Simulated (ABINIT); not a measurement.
# BiTeI (P3m1): changed settings of a GW run in ABINIT

A base run on BiTeI (P3m1), then changed inputs.

Method: LDA and many-body steps on it, plane waves, in ABINIT 10.8.3.

**1. Starting point**

The structure is trigonal, space group P3m1 (No. 156). The conventional cell has a = 4.339 Å, b = 4.339 Å, c = 6.854 Å, α = 90.00°, β = 90.00°, γ = 120.00°. Nearest to Bi lie 3 Te at 3.02 Å and 3 I at 3.25 Å. Nearest to Te lie 3 Bi at 3.02 Å. I has 3 Bi at 3.25 Å nearest. Farther neighbours and most contacts between anions are not listed.

 The runs that relaxed it are not among those shown. Spin-orbit coupling is left out unless a step names it.

**2. Screening, 3×3×2 mesh, 257 bands, screening to 152.4 eV**

This step: ABINIT 10.8.3; RPA screening on LDA, plane waves, norm-conserving pseudopotentials.

The RPA dielectric matrix is built and inverted for each q.

File run.abi:

```
acell 3*1.0 Angstrom
rprim 
  4.339000001720 -0.000000000399 0.000000000000
  -2.169500000514 3.757684228710 0.000000000000
  0.000000000000 0.000000000000 6.854000000000
ntypat 3
znucl 83 52 53
natom 3
typat 1 2 3
xred 
  -0.000000000000 -0.000000000000 0.921045105949
  0.666666666667 0.333333333333 0.674954292903
  0.333333333333 0.666666666667 0.223300591148
pp_dirpath "pseudos"
pseudos "Bi.upf, Te.upf, I.upf"
ecut 34
ngkpt 3 3 2
nshiftk 1
shiftk 0 0 0
kptopt 1
chksymbreak 0
istwfk *1
occopt 1
irdwfk 1
optdriver 3
nband 257
ecuteps 5.6
inclvkb 2
awtr 1
symchi 1
indata_prefix "in"
outdata_prefix "out"
tmpdata_prefix "tmp"
```

The run is started by

```console
OMP_NUM_THREADS=1 mpirun -n 8 abinit run.abi > log
```

Output:

```text
.Version 10.8.3 of ABINIT. v10.8.2 released Aug 2026.

 Symmetries : space group P3 m 1 (#156); Bravais hP (primitive hexag.)
[... echo of the input left out ...]
== DATASET  1 ==================================================================
-   mpi_nproc: 8, omp_nthreads: 1 (-1 if OMP is not activated)

--- !DatasetInfo
iteration_state: {dtset: 1, }
dimensions: {natom: 3, nkpt: 6, mband: 257, nsppol: 1, nspinor: 1, nspden: 1, mpw: 7173, }
cutoff_energies: {ecut:  34.0, pawecutdg:  -1.0, }
electrons: {nelect:   3.80000000E+01, charge:   0.00000000E+00, occopt:   1.00000000E+00, tsmear:   1.00000000E-02, }

 SCREENING: Calculation of the susceptibility and dielectric matrices

 Based on a program developped by R.W. Godby, V. Olevano, G. Onida, and L. Reining.
 Incorporated in ABINIT by V. Olevano, G.-M. Rignanese, and M. Torrent.
.Using double precision arithmetic ; gwpc =  8

[... cell and pseudopotentials left out ...]
--------------------------------------------------------------------------------

 ==== K-mesh for the wavefunctions ====
 Number of points in the irreducible wedge :     6
[... list of points left out ...]
 Together with  6 symmetry operations and time-reversal symmetry
 yields    18 points in the full Brillouin Zone.

 ==== Q-mesh for the screening function ====
 Number of points in the irreducible wedge :     6
[... list of points left out ...]
 Together with  6 symmetry operations and time-reversal symmetry
 yields    18 points in the full Brillouin Zone.

 setmesh: FFT mesh size selected  =    27x   27x   48
          total number of points  =        34992

 vcoul_init : cutoff-mode = AUXILIARY_FUNCTION
 q-points for optical limit:   1
     1)      0.000010    0.000020    0.000030

- screening: taking advantage of time-reversal symmetry
- Maximum band index for partially occupied states nbvw = 19
- Remaining bands to be divided among processors   nbcw = 238
- Number of bands treated by each node ~29

 Number of electrons calculated from density =   38.0000; Expected =   38.0000
 average of density, n =  0.050389
 r_s =    1.6795
 omega_plasma =   21.6532 [eV]

 calculating chi0 at frequencies [eV] :
  1    0.000000E+00    0.000000E+00
  2    0.000000E+00    2.165320E+01

--------------------------------------------------------------------------------
  q-point number  1        q = ( 0.000000, 0.000000, 0.000000) [r.l.u.]
--------------------------------------------------------------------------------
[... chi0 elements left out ...]
 For q-point:  0.000010 0.000020 0.000030
  dielectric constant =  15.6301
  dielectric constant without local fields =  18.9581

  Average fulfillment of the sum rule on Im[epsilon] for q-point    1 :    107.78  [%]
[... wings left out ...]
  q-point number  2        q = ( 0.333333, 0.000000, 0.000000) [r.l.u.]
--------------------------------------------------------------------------------
[... chi0 elements left out ...]
  Average fulfillment of the sum rule on Im[epsilon] for q-point    2 :    116.30  [%]

 [... 4 further q-points ...]
```

It took 56 s on 8 MPI ranks of Arm Neoverse V1, shared host; peak memory 2.3 GiB.

Numbers from this step:

| Quantity | Value |
| --- | --- |
| ε∞ with local fields, on this mesh, along the program's q direction | 15.63 |
| the same without local fields | 18.96 |
| plasma frequency | 21.65 eV |
| plane waves in the screening matrix | 487 |

Local fields lower ε∞ by 18 %. On a Γ-centred mesh this coarse the value itself is usually too large, while a short band sum pulls it down.

**3. Base**

The self-energy is evaluated for the states that the input lists, and the levels follow from it, in one-shot runs by the linearised quasiparticle equation.

This step: G0W0 on LDA, plane waves, norm-conserving pseudopotentials.

run.abi: that of step 2 with these lines changed.

```diff
@@ -24,8 +24,17 @@
 irdwfk 1
-optdriver 3
+optdriver 4
 nband 257
+gwcalctyp 0
+ecutsigx 34
+symsigma 1
+nkptgw 2
+kptgw 
+  0.0000000000 0.0000000000 0.5000000000
+  0.0000000000 0.0000000000 0.0000000000
+bdgw 
+  17 22
+  17 22
 ecuteps 5.6
-inclvkb 2
-awtr 1
-symchi 1
+irdscr 1
+ppmodel 1
 indata_prefix "in"
```

Output:

```text
.Version 10.8.3 of ABINIT. v10.8.2 released Aug 2026.

 Symmetries : space group P3 m 1 (#156); Bravais hP (primitive hexag.)
[... echo of the input left out ...]
== DATASET  1 ==================================================================
-   mpi_nproc: 8, omp_nthreads: 1 (-1 if OMP is not activated)

--- !DatasetInfo
iteration_state: {dtset: 1, }
dimensions: {natom: 3, nkpt: 6, mband: 257, nsppol: 1, nspinor: 1, nspden: 1, mpw: 7173, }
cutoff_energies: {ecut:  34.0, pawecutdg:  -1.0, }
electrons: {nelect:   3.80000000E+01, charge:   0.00000000E+00, occopt:   1.00000000E+00, tsmear:   1.00000000E-02, }

 SIGMA: Calculation of the GW corrections

 Based on a program developped by R.W. Godby, V. Olevano, G. Onida, and L. Reining.
 Incorporated in ABINIT by V. Olevano, G.-M. Rignanese, and M. Torrent.
.Using double precision arithmetic ; gwpc =  8

[... cell and pseudopotentials left out ...]
--------------------------------------------------------------------------------

 ==== K-mesh for the wavefunctions ====
 Number of points in the irreducible wedge :     6
[... list of points left out ...]
 Together with  6 symmetry operations and time-reversal symmetry
 yields    18 points in the full Brillouin Zone.

 ==== Q-mesh for screening function ====
 Number of points in the irreducible wedge :     6
[... list of points left out ...]
 Together with  6 symmetry operations and time-reversal symmetry
 yields    18 points in the full Brillouin Zone.

 vcoul_init : cutoff-mode = AUXILIARY_FUNCTION
 q-points for optical limit:   1
     1)      0.000010    0.000020    0.000030
 setmesh: FFT mesh size selected  =    40x   40x   72
          total number of points  =       115200

 Number of electrons calculated from density =   38.0000; Expected =   38.0000
 average of density, n =  0.050389
 r_s =    1.6795
 omega_plasma =   21.6532 [eV]

 === KS Band Gaps ===
  >>>> For spin  1
   Minimum direct gap =   1.1181 [eV], located at k-point      :   0.0000  0.0000  0.5000
   Fundamental gap    =   1.1181 [eV], Top of valence bands at :   0.0000  0.0000  0.5000
                                       Bottom of conduction at :   0.0000  0.0000  0.5000
 SIGMA fundamental parameters:
 PLASMON POLE MODEL  1
 number of plane-waves for SigmaX                 7173
 number of plane-waves for SigmaC and W            487
 number of plane-waves for wavefunctions          7173
 number of bands                                   257
 number of independent spin polarizations            1
 number of spinorial components                      1
 number of k-points in IBZ                           6
 number of q-points in IBZ                           6
 number of symmetry operations                       6
 number of k-points in BZ                           18
 number of q-points in BZ                           18
 number of frequencies for dSigma/dE                 9
 frequency step for dSigma/dE [eV]                0.25
 number of omega for Sigma on real axis              0
 max omega for Sigma on real axis  [eV]           0.00
 zcut for avoiding poles [eV]                     0.10

 EPSILON^-1 parameters (SCR file):
 dimension of the eps^-1 matrix on file            487
 dimension of the eps^-1 matrix used               487
 number of plane-waves for wavefunctions          7173
 number of bands                                   257
 number of q-points in IBZ                           6
 number of frequencies                               2
 number of real frequencies                          1
 number of imag frequencies                          1

 matrix elements of self-energy operator (all in [eV])

 Perturbative Calculation

--- !SelfEnergy_ee
iteration_state: {dtset: 1, }
kpoint     : [   0.000,    0.000,    0.500, ]
spin       : 1
KS_gap     :    1.118
QP_gap     :    1.578
Delta_QP_KS:    0.460
data: !SigmaeeData |
     Band     E0 <VxcDFT>   SigX SigC(E0)      Z dSigC/dE  Sig(E)    E-E0       E
       17   2.320 -11.982 -14.297   1.540   0.778  -0.285 -12.586  -0.604   1.716
       18   2.320 -11.982 -14.297   1.540   0.778  -0.285 -12.586  -0.604   1.716
       19   2.933 -12.013 -13.441   0.835   0.783  -0.276 -12.478  -0.465   2.467
       20   4.051 -10.935  -7.905  -3.037   0.794  -0.260 -10.940  -0.005   4.045
       21   4.757 -11.357  -8.547  -2.901   0.789  -0.267 -11.429  -0.071   4.685
       22   4.757 -11.357  -8.547  -2.901   0.789  -0.267 -11.429  -0.071   4.685

--- !SelfEnergy_ee
iteration_state: {dtset: 1, }
kpoint     : [   0.000,    0.000,    0.000, ]
spin       : 1
KS_gap     :    2.321
QP_gap     :    2.951
Delta_QP_KS:    0.630
data: !SigmaeeData |
     Band     E0 <VxcDFT>   SigX SigC(E0)      Z dSigC/dE  Sig(E)    E-E0       E
[...]
20   4.503 -10.960  -7.843  -3.080   0.789  -0.268 -10.931   0.029   4.533
       21   5.048 -11.603  -8.733  -2.966   0.787  -0.271 -11.679  -0.076   4.972
       22   5.048 -11.603  -8.733  -2.966   0.787  -0.271 -11.679  -0.076   4.972

== END DATASET(S) ==============================================================
================================================================================

 -outvars: echo values of variables after computation  --------
           etotal      0.0000000000E+00
            nband         257
             nkpt           6
          spgroup         156
 [... the other variables as echoed above ...]

 Calculation completed.
```

Run time: 31 s. Hardware: 8 MPI ranks; peak memory 2.4 GiB; 4.1 min of CPU time.

This step gave:

```yaml
g0w0_gap_on_the_points_computed: 1.578 eV
starting_gap_on_the_mesh: 1.118 eV
k_of_the_valence_top: 0, 0, 0.5
k_of_the_conduction_bottom: 0, 0, 0.5
z_at_the_valence_top: 0.783
z_at_the_conduction_bottom: 0.794
least_direct_g0w0_gap_on_the_computed_points: 1.578 eV
```

The gap on the mesh goes from 1.12 eV to 1.58 eV, a correction of +0.46 eV.

**4. Coulomb singularity**

run.abi: that of step 3 with these lines changed.

```diff
@@ -39,2 +39,3 @@
 ppmodel 1
+gw_icutcoul 3
 indata_prefix "in"
```

Output:

```text
.Version 10.8.3 of ABINIT. v10.8.2 released Aug 2026.

 Symmetries : space group P3 m 1 (#156); Bravais hP (primitive hexag.)
[... echo of the input left out ...]
== DATASET  1 ==================================================================
-   mpi_nproc: 8, omp_nthreads: 1 (-1 if OMP is not activated)

--- !DatasetInfo
iteration_state: {dtset: 1, }
dimensions: {natom: 3, nkpt: 6, mband: 257, nsppol: 1, nspinor: 1, nspden: 1, mpw: 7173, }
cutoff_energies: {ecut:  34.0, pawecutdg:  -1.0, }
electrons: {nelect:   3.80000000E+01, charge:   0.00000000E+00, occopt:   1.00000000E+00, tsmear:   1.00000000E-02, }

 SIGMA: Calculation of the GW corrections

 Based on a program developped by R.W. Godby, V. Olevano, G. Onida, and L. Reining.
 Incorporated in ABINIT by V. Olevano, G.-M. Rignanese, and M. Torrent.
.Using double precision arithmetic ; gwpc =  8

[... cell and pseudopotentials left out ...]
--------------------------------------------------------------------------------

 ==== K-mesh for the wavefunctions ====
 Number of points in the irreducible wedge :     6
[... list of points left out ...]
 Together with  6 symmetry operations and time-reversal symmetry
 yields    18 points in the full Brillouin Zone.

 ==== Q-mesh for screening function ====
 Number of points in the irreducible wedge :     6
[... list of points left out ...]
 Together with  6 symmetry operations and time-reversal symmetry
 yields    18 points in the full Brillouin Zone.

 vcoul_init : cutoff-mode = CRYSTAL
 q-points for optical limit:   1
     1)      0.000010    0.000020    0.000030
 setmesh: FFT mesh size selected  =    40x   40x   72
          total number of points  =       115200

 Number of electrons calculated from density =   38.0000; Expected =   38.0000
[...]
number of omega for Sigma on real axis              0
 max omega for Sigma on real axis  [eV]           0.00
 zcut for avoiding poles [eV]                     0.10

 EPSILON^-1 parameters (SCR file):
 dimension of the eps^-1 matrix on file            487
 dimension of the eps^-1 matrix used               487
 number of plane-waves for wavefunctions          7173
 number of bands                                   257
 number of q-points in IBZ                           6
 number of frequencies                               2
 number of real frequencies                          1
 number of imag frequencies                          1

 matrix elements of self-energy operator (all in [eV])

 Perturbative Calculation

--- !SelfEnergy_ee
iteration_state: {dtset: 1, }
kpoint     : [   0.000,    0.000,    0.500, ]
spin       : 1
KS_gap     :    1.118
QP_gap     :    1.570
Delta_QP_KS:    0.451
data: !SigmaeeData |
     Band     E0 <VxcDFT>   SigX SigC(E0)      Z dSigC/dE  Sig(E)    E-E0       E
       17   2.320 -11.982 -14.050   1.424   0.783  -0.277 -12.486  -0.504   1.816
       18   2.320 -11.982 -14.050   1.424   0.783  -0.277 -12.486  -0.504   1.816
       19   2.933 -12.013 -13.194   0.719   0.788  -0.269 -12.377  -0.364   2.568
[...]
--- !SelfEnergy_ee
iteration_state: {dtset: 1, }
kpoint     : [   0.000,    0.000,    0.000, ]
spin       : 1
KS_gap     :    2.321
QP_gap     :    2.943
Delta_QP_KS:    0.622
data: !SigmaeeData |
     Band     E0 <VxcDFT>   SigX SigC(E0)      Z dSigC/dE  Sig(E)    E-E0       E
[...]
21   5.048 -11.603  -8.733  -2.850   0.791  -0.264 -11.588   0.016   5.063
       22   5.048 -11.603  -8.733  -2.850   0.791  -0.264 -11.588   0.016   5.063

== END DATASET(S) ==============================================================
================================================================================

 -outvars: echo values of variables after computation  --------
           etotal      0.0000000000E+00
            nband         257
             nkpt           6
          spgroup         156
 [... the other variables as echoed above ...]

 Calculation completed.
```

Elapsed: 31 s, on 8 MPI ranks; peak memory 2.4 GiB; 4.1 min of CPU time.

This step gave:

```yaml
g0w0_gap_on_the_points_computed: 1.570 eV
starting_gap_on_the_mesh: 1.118 eV
k_of_the_valence_top: 0, 0, 0.5
k_of_the_conduction_bottom: 0, 0, 0.5
z_at_the_valence_top: 0.788
z_at_the_conduction_bottom: 0.798
least_direct_g0w0_gap_on_the_computed_points: 1.570 eV
```

Against G0W0 in ABINIT (3×3×2 mesh, 257 bands, screening to 152.4 eV, Godby-Needs plasmon pole), the gap moves by −0.008 eV.

**5. Side by side**

Times are wall times on 8 MPI ranks of Arm Neoverse V1, shared host, good to a factor of about two. A run's time includes the screening step that it read.

```csv
run,mesh,bands,screening cutoff (eV),DFT gap (eV),gap on the mesh (eV),direct (eV),ε∞ used,time
base,3×3×2,257,152.4,1.118,1.578,1.578,15.63,86 s
Coulomb singularity,3×3×2,257,152.4,1.118,1.570,1.570,15.63,87 s
```

**6. Results**

```
base                : 1.578 eV
Coulomb singularity : 1.570 eV
known limits        : not at the basis limit; exchange with frozen shells missing; no spin-orbit coupling; coarse k mesh
```

In words: Coulomb singularity: −0.008 eV against base (keys changed: gw_icutcoul). Bands and cutoff are finite, so the gap is not at the basis limit. The miss can reach some tenths of an eV and take either sign; the mesh is an error of its own. In the G0W0 runs levels were corrected at 2 k points alone, so a gap called «on the mesh» is the least over those, and an edge elsewhere would be missed. The 3×3×2 mesh is coarse for this cell, which bears on the long-range parts of exchange and screening. Where an edge is built on 6p states of lead, bismuth or thallium, scalar-relativistic gaps usually stand too wide, by a few tenths to over one eV. The norm-conserving file of at least one element keeps a d shell over frozen s and p shells of the same row. Exchange with those shells is missing from the self-energy, an error of 0.3 to 0.9 eV in cases checked, whose sign depends on which edge lies on those atoms. The many-body steps are scalar-relativistic: spin-orbit coupling is not in them.

[Paths, hosts, dates, memory and timing lines, banners, echoed tables and standing remarks are left out of the program output.]

[Logs are printed without paths, hosts, clocks, repeated set-up lines and the standing remarks that a program may print on its own settings, such as how far it seeks lower states.]

[Runs of the session that timed out or met a known fault of the program may be left out.]

[Hosts, paths, dates, database ids (printed as entryN), source tags and the programs' standing remarks are cut or masked in the printed files.]

[G0W0 gaps are taken among the corrected bands and points alone; a level outside them can change the order at an edge.]

[Where the unnamed code stands beside ABINIT at settings called matched, ABINIT's density can come from a denser mesh and the files from another edition; pairs whose starting gaps differed by over 0.03 eV were left out, so agreement reads better than it is.]
